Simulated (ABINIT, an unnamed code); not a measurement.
# InP (F-43m): Bethe-Salpeter spectra with ABINIT, part 2 of 3

Wanted: excitons and ε₂ of InP (F-43m), with cost.

ABINIT 10.8.3.22 (patched build) and the unnamed code; PBE and many-body steps on it, plane waves. Known limits of the many-body steps: not at the basis limit; exchange with frozen shells missing; mesh may overstate the screening; no spin-orbit coupling; coarse k mesh; bindings not settled in the k mesh.

So far. Step 5 (Excitons): The lowest state lies at 0.981 eV, 0.052 eV under the direct gap. Step 6 (Triplet (no exchange term)): The lowest triplet lies at 0.955 eV; without spin-orbit coupling triplets are dark, so no spectrum is read.

The database entry behind the starting cell differs from later determinations by our own check (0.1 to 0.3 % short, probably kX units), so it need not match the best structure at ambient conditions.

### 7. Beyond Tamm-Dancoff

Level of this step: Bethe-Salpeter equation on PBE with a scissors shift, plane waves, norm-conserving pseudopotentials (ABINIT).

Input file run.abi:

```
acell 3*1.0 Angstrom
rprim 
  -0.000000000000 2.930500000000 2.930500000000
  2.930500000000 -0.000000000000 2.930500000000
  2.930500000000 2.930500000000 -0.000000000000
ntypat 2
znucl 49 15
natom 2
typat 1 2
xred 
  0.000000000000 0.000000000000 0.000000000000
  0.250000000000 0.250000000000 0.250000000000
pp_dirpath "pseudos"
pseudos "In.upf, P.upf"
ecut 31
ngkpt 4 4 4
nshiftk 1
shiftk 0 0 0
kptopt 1
chksymbreak 0
istwfk *1
occopt 1
irdwfk 1
optdriver 99
bs_calctype 1
mbpt_sciss 0.324 eV
bs_loband 7
nband 11
bs_exchange_term 1
bs_coulomb_term 11
bs_coupling 1
bs_algorithm 1
bs_freq_mesh 0 5 0.05 eV
zcut 0.15 eV
ecuteps 3.6
ecutwfn 15.5
inclvkb 2
irdscr 1
indata_prefix "in"
outdata_prefix "out"
tmpdata_prefix "tmp"
```

On the command line:

```console
> abinit run.abi > log
```

Numbers of over 12 decimals in the logs are rounded to 6 here.

The log of the run:

```text
.Version 10.8.3.22 of ABINIT. v10.8.2 released Aug 2026.

 Symmetries : space group F-4 3 m (#216); Bravais cF (face-center cubic)
[... echo of the input left out ...]
== DATASET  1 ==================================================================
-   mpi_nproc: 1, omp_nthreads: -1 (-1 if OMP is not activated)

--- !DatasetInfo
iteration_state: {dtset: 1, }
dimensions: {natom: 2, nkpt: 8, mband: 11, nsppol: 1, nspinor: 1, nspden: 1, mpw: 998, }
cutoff_energies: {ecut:  15.5, pawecutdg:  -1.0, }
electrons: {nelect:   1.80000000E+01, charge:   0.00000000E+00, occopt:   1.00000000E+00, tsmear:   1.00000000E-02, }

 Exciton: Calculation of dielectric properties by solving the Bethe-Salpeter equation
 in frequency domain and reciprocal space on a transitions basis set.
 Based on a program developed by L. Reining, V. Olevano, F. Sottile,
 S. Albrecht, and G. Onida. Incorporated in ABINIT by M. Giantomassi.

.Using double precision arithmetic ; gwpc =  8

[... cell and pseudopotentials left out ...]
--------------------------------------------------------------------------------

 ==== K-mesh for the wavefunctions ====
 Number of points in the irreducible wedge :     8
[... list of points left out ...]
 Together with 24 symmetry operations and time-reversal symmetry
 yields    64 points in the full Brillouin Zone.

 ==== Q-mesh for the screening function ====
 Number of points in the irreducible wedge :     8
[... list of points left out ...]
 Together with 24 symmetry operations and time-reversal symmetry
 yields    64 points in the full Brillouin Zone.

 vcoul_init : cutoff-mode = AUXILIARY_FUNCTION
 q-points for optical limit:   1
     1)      0.000010    0.000020    0.000030
 setmesh: FFT mesh size selected  =    24x   24x   24
[...]
q = (  1.017724  0.000000  0.000000) [r.l.u.]
 q = (  0.000000  1.017724  0.000000) [r.l.u.]
 q = (  0.000000  0.000000  1.017724) [r.l.u.]
 q = (  0.000000  0.881375  0.881375) [r.l.u.]
 q = (  0.881375  0.000000  0.881375) [r.l.u.]
 q = (  0.881375  0.881375  0.000000) [r.l.u.]
 Number of electrons calculated from density =   17.9243; Expected =   18.0000
 average of density, n =  0.052770
 r_s =    1.6539
 omega_plasma =   22.1590 [eV]

. Writing resonant excitonic Hamiltonian on file out_BSR; file size=   0.00 [Gb].
. Writing coupling excitonic Hamiltonian on file out_BSC; file size=   0.00 [Gb].
. Direct diagonalization of the full excitonic Hamiltonian, Matrix size= 768
. Using LAPACK sequential version to solve FHv = ev with H positive definite.
 First excitonic eigenvalue:    0.98 [eV].
 Last  excitonic eigenvalue:   10.83 [eV].

 GW  direct gap       1.03  0.00 [eV]
 EXC direct gap       0.98  0.00 [eV]
 EXC binding energy   0.05  0.00 [eV]

 Excitonic eigenvalues up to the GW energy gap [eV]
385 (  0.98  0.00)
386 (  0.98  0.00)
387 (  0.98  0.00)

 Macroscopic dielectric function:
 omega [eV] <KS_RPA_nlf>  <GW_RPA_nlf>  <BSE>
   0.0000  42.8291   0.0000  33.1067   0.0000  35.8603  -0.0000
   0.0500  42.9450   0.8387  33.1514   0.2918  35.9164   0.3698
   0.1000  43.2965   1.7209  33.2866   0.5910  36.0861   0.7499
[...]
0.4000  51.5162  12.2519  36.3281   3.0977  39.9433   4.0524
   0.4500  54.0534  16.5981  37.3229   3.7892  41.2179   5.0074

 Writing KS-RPA macroscopic dielectric function without local fields to file: out_RPA_NLF_MDF
 Writing GW-RPA macroscopic dielectric function without local fields to file: out_GW_NLF_MDF
 Writing EXC Macroscopic dielectric function to file: out_EXC_MDF

== END DATASET(S) ==============================================================
================================================================================

 -outvars: echo values of variables after computation  --------
           etotal      0.0000000000E+00
            nband          11
             nkpt           8
          spgroup         216
 [... the other variables as echoed above ...]

 Calculation completed.
```

Numbers from this step:

```
direct gap of the transition levels              : 1.033 eV
transitions in the window                        : 384
lowest state                                     : 0.98 eV
binding of the lowest state below the direct gap : 0.05300 eV
Coulomb term of one mesh cell                    : 0.06454 eV
```

The binding is 0.82 times the screened Coulomb term of one mesh cell (0.06 eV), so it is not shown settled.

The lowest state lies at 0.980 eV, 0.053 eV under the direct gap.

### 8. RPA with local fields (no direct term)

Changes to run.abi since step 7:

```diff
@@ -27,8 +27,8 @@
 bs_loband 7
-nband 11
+nband 13
 bs_exchange_term 1
-bs_coulomb_term 11
-bs_coupling 1
-bs_algorithm 1
-bs_freq_mesh 0 5 0.05 eV
+bs_coulomb_term 0
+bs_coupling 0
+bs_algorithm 2
+bs_freq_mesh 0 7 0.05 eV
 zcut 0.15 eV
@@ -38,2 +38,4 @@
 irdscr 1
+bs_haydock_niter 300
+bs_haydock_tol -0.02 0
 indata_prefix "in"
```

On the command line:

```console
> abinit run.abi > log
```

The log of the run:

```text
.Version 10.8.3.22 of ABINIT. v10.8.2 released Aug 2026.

 Symmetries : space group F-4 3 m (#216); Bravais cF (face-center cubic)
[... echo of the input left out ...]
== DATASET  1 ==================================================================
-   mpi_nproc: 1, omp_nthreads: -1 (-1 if OMP is not activated)

--- !DatasetInfo
iteration_state: {dtset: 1, }
dimensions: {natom: 2, nkpt: 8, mband: 13, nsppol: 1, nspinor: 1, nspden: 1, mpw: 998, }
cutoff_energies: {ecut:  15.5, pawecutdg:  -1.0, }
[...]
0.0500  43.9920   0.8392  34.1424   0.2922  33.0697   0.2743
   0.1000  44.3437   1.7219  34.2778   0.5919  33.1971   0.5554
[...]
0.4000  52.5686  12.2560  37.3236   3.1011  36.0554   2.8808
   0.4500  55.1073  16.6029  38.3196   3.7931  36.9866   3.5118

== END DATASET(S) ==============================================================
================================================================================

 -outvars: echo values of variables after computation  --------
           etotal      0.0000000000E+00
            nband          13
             nkpt           8
          spgroup         216
 [... the other variables as echoed above ...]

 Calculation completed.
```

This step gave:

- direct gap of the transition levels: 1.033 eV
- transitions in the window: 768

### 9. Dielectric constant by perturbation theory

This step: unnamed code; DFT, PBE, linear response to an electric field, plane waves, PAW.

The response to a uniform field gives ε∞, a yardstick for the screening that GW builds on its mesh.

Input file input.yaml:

```yaml
crystal:
  lattice:
    - [0.0, 2.9305, 2.9305]
    - [2.9305, 0.0, 2.9305]
    - [2.9305, 2.9305, 0.0]
  atoms:
    - { symbol: In, position: [0.0, 0.0, 0.0] }
    - { symbol: P, position: [0.25, 0.25, 0.25] }
kpoints:
  mp_grid: { grid: [6, 6, 6] }
hamiltonian:
  xc: pbe
scf:
  occupations: { method: fixed }
dielectric: {}
```

On the command line:

```console
> dft run input.yaml --threads 1 --pin off --max-ram 1382MiB --backend cpu --events-out ev --progress --plain --runs-dir out
```

The log of the run:

```text
Engine: dft, aarch64-unknown-linux-gnu
Pseudopotentials: kind: paw
Pseudopotential: In, paw, valence charge 13, recommended cutoff 420 eV (normal), In.paw
Pseudopotential: P, paw, valence charge 5, recommended cutoff 420 eV (normal), P.paw
Functional definition: PBE
  parameter kappa = 0.804
  parameter beta = 0.066725
  exchange = pbe_x(kappa = kappa, mu = beta*pi^2/3)
  correlation = pbe_c(beta = beta)
[...]
site 0:
         2.52815    0.00000    0.00000
        -0.00000    2.52815    0.00000
         0.00000    0.00000    2.52815
    site 1:
        -2.52815   -0.00000   -0.00000
         0.00000   -2.52815   -0.00000
        -0.00000   -0.00000   -2.52815
  Z* charge neutrality: 2.143e-4 e pre-enforcement
  solved inside a basis spanned on kpoints, on 8×8×8 k-points transformed towards the longest dipole: ε∞ is read to err by 3.7e-2, Z* by 1.4e-2 e (field_mesh: kpoints solves on kpoints); Z* is corrected for what the basis lacks
[key lines of the parts left out:]
SCF converged after 8 iterations
Free energy (F): -6353.970341 eV
Fermi energy:    7.002334 eV
```

The job ended after 23 s (1 thread; peak memory 0.44 GiB).

The field response gives a mean ε∞ of 10.91, which the model screening below takes as its input.

### 10. Model screening

This step: ABINIT 10.8.3.22 (patched build); Bethe-Salpeter equation on PBE with a scissors shift, plane waves, norm-conserving pseudopotentials.

Changes to run.abi since step 8:

```diff
@@ -29,3 +29,3 @@
 bs_exchange_term 1
-bs_coulomb_term 0
+bs_coulomb_term 21
 bs_coupling 0
@@ -37,3 +37,4 @@
 inclvkb 2
-irdscr 1
+mdf_epsinf 10.91
+irdden 1
 bs_haydock_niter 300
```

On the command line:

```console
> abinit run.abi > log
```

The log of the run:

```text
.Version 10.8.3.22 of ABINIT. v10.8.2 released Aug 2026.

 Symmetries : space group F-4 3 m (#216); Bravais cF (face-center cubic)
[... echo of the input left out ...]
== DATASET  1 ==================================================================
-   mpi_nproc: 1, omp_nthreads: -1 (-1 if OMP is not activated)

--- !DatasetInfo
iteration_state: {dtset: 1, }
dimensions: {natom: 2, nkpt: 8, mband: 13, nsppol: 1, nspinor: 1, nspden: 1, mpw: 998, }
cutoff_energies: {ecut:  15.5, pawecutdg:  -1.0, }
[...]
0.0500  43.9920   0.8392  34.1424   0.2922  42.8923   0.6577
   0.1000  44.3437   1.7219  34.2778   0.5919  43.1796   1.3429
[...]
0.4000  52.5686  12.2560  37.3236   3.1011  49.9258   8.4894
   0.4500  55.1073  16.6029  38.3196   3.7931  52.1825  11.0625

== END DATASET(S) ==============================================================
================================================================================

 -outvars: echo values of variables after computation  --------
           etotal      0.0000000000E+00
            nband          13
             nkpt           8
          spgroup         216
 [... the other variables as echoed above ...]

 Calculation completed.
```

Numbers from this step:

```
direct gap of the transition levels : 1.033 eV
transitions in the window           : 768
Coulomb term of one mesh cell       : 0.2538 eV
```

Mean over the three Cartesian directions of q; broadening 0.15 eV; transition window only. Limits: finite bands, cutoff and mesh; exchange with frozen shells missing; no spin-orbit coupling; coarse k mesh; exciton not shown settled in the k mesh. The ε₂ by photon energy; read off at these points:

| photon energy (eV) | BSE | no electron-hole interaction | Kohn-Sham, no shift |
| --- | --- | --- | --- |
| 0.00 | 0 | 0 | 0 |
| 0.20 | 2.92 | 1.25 | 3.83 |
| 0.40 | 8.49 | 3.10 | 12.3 |
| 0.60 | 27.2 | 7.12 | 45.1 |
| 0.70 | 52.9 | 11.5 | 69.2 |
| 0.80 | 76.1 | 20.3 | 51.0 |
| 1.00 | 27.4 | 66.7 | 14.9 |
| 1.05 | 20.3 | 69.2 | 11.6 |
| 1.20 | 9.90 | 31.6 | 6.53 |
| 1.40 | 5.56 | 10.6 | 4.24 |
| 1.60 | 4.52 | 5.52 | 3.88 |
| 1.80 | 5.24 | 4.11 | 4.94 |
| 2.00 | 8.79 | 4.23 | 8.97 |
| 2.20 | 23.0 | 6.04 | 25.3 |
| 2.40 | 60.9 | 12.7 | 53.1 |
| 2.60 | 29.3 | 40.2 | 22.5 |
| 2.70 | 16.8 | 53.9 | 13.0 |
| 2.80 | 10.4 | 44.0 | 8.44 |
| 3.00 | 5.43 | 14.7 | 4.93 |
| 3.20 | 4.01 | 6.62 | 4.08 |
| 3.40 | 4.01 | 4.46 | 4.64 |
| 3.60 | 5.57 | 4.17 | 7.46 |
| 3.80 | 11.7 | 5.35 | 18.4 |
| 4.00 | 31.0 | 10.0 | 37.5 |
| 4.10 | 36.5 | 16.2 | 39.2 |
| 4.20 | 32.9 | 26.4 | 39.2 |
| 4.40 | 30.9 | 39.8 | 29.8 |
| 4.60 | 14.4 | 42.4 | 16.7 |
| 4.80 | 7.14 | 22.8 | 7.43 |
| 5.00 | 4.07 | 12.1 | 5.57 |
| 5.20 | 4.07 | 6.16 | 9.25 |
| 5.40 | 8.08 | 6.11 | 12.7 |
| 5.50 | 9.89 | 8.37 | 8.40 |
| 5.60 | 7.27 | 12.6 | 6.85 |
| 5.80 | 6.08 | 9.24 | 8.53 |
| 6.00 | 6.30 | 7.49 | 4.16 |
| 6.20 | 3.51 | 6.70 | 2.55 |
| 6.40 | 1.96 | 3.50 | 2.10 |
| 6.60 | 1.95 | 2.19 | 2.97 |
| 6.80 | 2.76 | 2.30 | 2.65 |

### 11. Empty states on the mesh, 4×4×4 mesh, 23 bands

This step: DFT, PBE, plane waves, norm-conserving pseudopotentials.

Input file run.abi:

```
acell 3*1.0 Angstrom
rprim 
  -0.000000000000 2.930500000000 2.930500000000
  2.930500000000 -0.000000000000 2.930500000000
  2.930500000000 2.930500000000 -0.000000000000
ntypat 2
znucl 49 15
natom 2
typat 1 2
xred 
  0.000000000000 0.000000000000 0.000000000000
  0.250000000000 0.250000000000 0.250000000000
pp_dirpath "pseudos"
pseudos "In.upf, P.upf"
ecut 31
ngkpt 4 4 4
nshiftk 1
shiftk 0.11 0.21 0.31
kptopt 3
chksymbreak 0
iscf -2
irdden 1
istwfk *1
nband 23
nbdbuf 4
tolwfr 1e-09
nstep 60
prtvol 0
indata_prefix "in"
outdata_prefix "out"
tmpdata_prefix "tmp"
```

On the command line:

```console
> abinit run.abi > log
```

The log of the run:

```text
.Version 10.8.3.22 of ABINIT. v10.8.2 released Aug 2026.

 Symmetries : space group F-4 3 m (#216); Bravais cF (face-center cubic)
[... echo of the input left out ...]
== DATASET  1 ==================================================================
-   mpi_nproc: 1, omp_nthreads: -1 (-1 if OMP is not activated)

--- !DatasetInfo
iteration_state: {dtset: 1, }
dimensions: {natom: 2, nkpt: 64, mband: 23, nsppol: 1, nspinor: 1, nspden: 1, mpw: 2815, }
cutoff_energies: {ecut:  31.0, pawecutdg:  -1.0, }
[...]
-0.35941   -0.35909   -0.35906   -0.35375   -0.35368   -0.25703    0.14143    0.15963
   0.16233    0.21050    0.31101    0.31866    0.32103    0.48969    0.49417    0.50792
   0.57608    0.58157    0.59549    0.69310    0.93065    0.93740    0.95280
 prteigrs : prtvol=0 or 1, do not print more k-points.

== END DATASET(S) ==============================================================
================================================================================

 -outvars: echo values of variables after computation  --------
            nband          23
             nkpt          64
          spgroup         216
 [... the other variables as echoed above ...]

 Calculation completed.
```

Numbers from this step:

| Quantity | Value |
| --- | --- |
| gap | 1.311 eV |
| k of the valence top | 0.0275, 0.0525, 0.0775 |
| k of the conduction bottom | 0.0275, 0.0525, 0.0775 |
| least direct gap | 1.311 eV |
| k points computed | 64 |
| lowest point of the top converged band, above the valence top | 11.79 eV |

On this mesh the gap is 1.311 eV.

### 12. Shifted k mesh (4×4×4)

This step: Bethe-Salpeter equation on PBE with a scissors shift, plane waves, norm-conserving pseudopotentials.

Changes to run.abi since step 11:

```diff
@@ -20,10 +20,23 @@
 chksymbreak 0
-iscf -2
+istwfk *1
+occopt 1
+irdwfk 1
+optdriver 99
+bs_calctype 1
+mbpt_sciss 0.324 eV
+bs_loband 7
+nband 13
+bs_exchange_term 1
+bs_coulomb_term 21
+bs_coupling 0
+bs_algorithm 2
+bs_freq_mesh 0 8 0.05 eV
+zcut 0.15 eV
+ecuteps 3
+ecutwfn 15.5
+inclvkb 2
+mdf_epsinf 10.91
 irdden 1
-istwfk *1
-nband 23
-nbdbuf 4
-tolwfr 1e-09
-nstep 60
-prtvol 0
+bs_haydock_niter 300
+bs_haydock_tol -0.02 0
 indata_prefix "in"
```

On the command line:

```console
> abinit run.abi > log
```

The log of the run:

```text
.Version 10.8.3.22 of ABINIT. v10.8.2 released Aug 2026.

 Symmetries : space group F-4 3 m (#216); Bravais cF (face-center cubic)
[... echo of the input left out ...]
== DATASET  1 ==================================================================
-   mpi_nproc: 1, omp_nthreads: -1 (-1 if OMP is not activated)

--- !DatasetInfo
iteration_state: {dtset: 1, }
dimensions: {natom: 2, nkpt: 64, mband: 13, nsppol: 1, nspinor: 1, nspden: 1, mpw: 1002, }
cutoff_energies: {ecut:  15.5, pawecutdg:  -1.0, }
[...]
0.0500  13.8615   0.0318  12.5635   0.0197  14.2710   0.0335
   0.1000  13.8769   0.0640  12.5731   0.0395  14.2873   0.0674
[...]
0.4000  14.2026   0.2869  12.7731   0.1692  14.6295   0.2981
   0.4500  14.3013   0.3341  12.8322   0.1942  14.7326   0.3458

== END DATASET(S) ==============================================================
================================================================================

 -outvars: echo values of variables after computation  --------
           etotal      0.0000000000E+00
            nband          13
             nkpt          64
          spgroup         216
 [... the other variables as echoed above ...]

 Calculation completed.
```

Numbers from this step:

```
direct gap of the transition levels : 1.634 eV
transitions in the window           : 768
Coulomb term of one mesh cell       : 0.2538 eV
```

The ε₂ has structure finer than the step of the table below, so its rows give means over 0.25 eV, whole bins alone (the curve runs from 0 to 7.95 eV). Peaks (eV: height): BSE 1.400: 10.9, 2.600: 25.9, 4.300: 26.1; no electron-hole interaction 1.650: 8.92, 2.950: 21.0, 4.650: 32.1; Kohn-Sham, no shift 1.350: 8.91, 2.600: 21.0, 4.300: 32.1.

Mean over the three Cartesian directions of q; broadening 0.15 eV; transition window only. Limits: finite bands, cutoff and mesh; exchange with frozen shells missing; no spin-orbit coupling; coarse k mesh; exciton not shown settled in the k mesh. The ε₂ by photon energy; means over each step:

| photon energy (eV) | BSE | no electron-hole interaction | Kohn-Sham, no shift |
| --- | --- | --- | --- |
| 0.25 | 0.166 | 0.0962 | 0.158 |
| 0.50 | 0.379 | 0.210 | 0.368 |
| 0.75 | 0.745 | 0.372 | 0.759 |
| 1.00 | 1.69 | 0.667 | 1.96 |
| 1.25 | 5.86 | 1.46 | 6.63 |
| 1.50 | 8.77 | 4.98 | 5.39 |
| 1.75 | 3.78 | 6.93 | 2.62 |
| 2.00 | 3.98 | 2.91 | 3.36 |
| 2.25 | 8.92 | 2.92 | 8.37 |
| 2.50 | 21.0 | 6.26 | 17.6 |
| 2.75 | 22.9 | 14.9 | 19.1 |
| 3.00 | 14.2 | 20.3 | 11.7 |
| 3.25 | 7.80 | 13.9 | 6.18 |
| 3.50 | 5.21 | 7.56 | 5.21 |
| 3.75 | 9.69 | 4.89 | 10.8 |
| 4.00 | 20.4 | 8.40 | 21.5 |
| 4.25 | 25.7 | 18.3 | 30.1 |
| 4.50 | 20.2 | 28.2 | 23.9 |
| 4.75 | 11.6 | 27.4 | 15.2 |
| 5.00 | 6.93 | 17.3 | 8.93 |
| 5.25 | 4.85 | 10.4 | 7.09 |
| 5.50 | 5.00 | 7.14 | 7.50 |
| 5.75 | 5.81 | 7.36 | 8.61 |
| 6.00 | 6.70 | 8.43 | 7.41 |
| 6.25 | 5.96 | 7.97 | 5.68 |
| 6.50 | 4.52 | 6.12 | 4.30 |
| 6.75 | 3.48 | 4.64 | 3.79 |
| 7.00 | 3.15 | 3.89 | 3.41 |
| 7.25 | 3.04 | 3.48 | 3.45 |
| 7.50 | 2.99 | 3.49 | 3.42 |
| 7.75 | 3.44 | 3.34 | 3.24 |

### 13. Empty states on the mesh, 6×6×6 mesh, 23 bands

This step: DFT, PBE, plane waves, norm-conserving pseudopotentials.

Input file run.abi:

```
acell 3*1.0 Angstrom
rprim 
  -0.000000000000 2.930500000000 2.930500000000
  2.930500000000 -0.000000000000 2.930500000000
  2.930500000000 2.930500000000 -0.000000000000
ntypat 2
znucl 49 15
natom 2
typat 1 2
xred 
  0.000000000000 0.000000000000 0.000000000000
  0.250000000000 0.250000000000 0.250000000000
pp_dirpath "pseudos"
pseudos "In.upf, P.upf"
ecut 31
ngkpt 6 6 6
nshiftk 1
shiftk 0.11 0.21 0.31
kptopt 3
chksymbreak 0
iscf -2
irdden 1
istwfk *1
nband 23
nbdbuf 4
tolwfr 1e-09
nstep 60
prtvol 0
indata_prefix "in"
outdata_prefix "out"
tmpdata_prefix "tmp"
```

On the command line:

```console
> abinit run.abi > log
```

The log of the run:

```text
.Version 10.8.3.22 of ABINIT. v10.8.2 released Aug 2026.

 Symmetries : space group F-4 3 m (#216); Bravais cF (face-center cubic)
[... echo of the input left out ...]
== DATASET  1 ==================================================================
-   mpi_nproc: 1, omp_nthreads: -1 (-1 if OMP is not activated)

--- !DatasetInfo
iteration_state: {dtset: 1, }
dimensions: {natom: 2, nkpt: 216, mband: 23, nsppol: 1, nspinor: 1, nspden: 1, mpw: 2818, }
cutoff_energies: {ecut:  31.0, pawecutdg:  -1.0, }
[...]
-0.35928   -0.35914   -0.35912   -0.35372   -0.35370   -0.25806    0.15167    0.16225
   0.16347    0.20189    0.31294    0.31645    0.31753    0.48457    0.50198    0.50917
   0.57661    0.57920    0.58633    0.68402    0.94623    0.94914    0.95708
 prteigrs : prtvol=0 or 1, do not print more k-points.

== END DATASET(S) ==============================================================
================================================================================

 -outvars: echo values of variables after computation  --------
            nband          23
             nkpt         216
          spgroup         216
 [... the other variables as echoed above ...]

 Calculation completed.
```

Numbers from this step:

```
gap                                                           : 1.045 eV
k of the valence top                                          : 0.0183, 0.035, 0.0517
k of the conduction bottom                                    : 0.0183, 0.035, 0.0517
least direct gap                                              : 1.045 eV
k points computed                                             : 216
lowest point of the top converged band, above the valence top : 11.51 eV
```

On this mesh the gap is 1.045 eV.

(Continued in part 3 of 3.)

[Paths, hosts, dates, memory and timing lines, banners, echoed tables and standing remarks are left out of the program output.]

[Logs are printed without paths, hosts, clocks, repeated set-up lines and the standing remarks that a program may print on its own settings, such as how far it seeks lower states.]

[Runs of the session that timed out or met a known fault of the program may be left out.]

[Hosts, paths, dates, database ids (printed as entryN), source tags and the programs' standing remarks are cut or masked in the printed files.]

[G0W0 gaps are taken among the corrected bands and points alone; a level outside them can change the order at an edge.]

[Where the unnamed code stands beside ABINIT at settings called matched, ABINIT's density can come from a denser mesh and the files from another edition; pairs whose starting gaps differed by over 0.03 eV were left out, so agreement reads better than it is.]
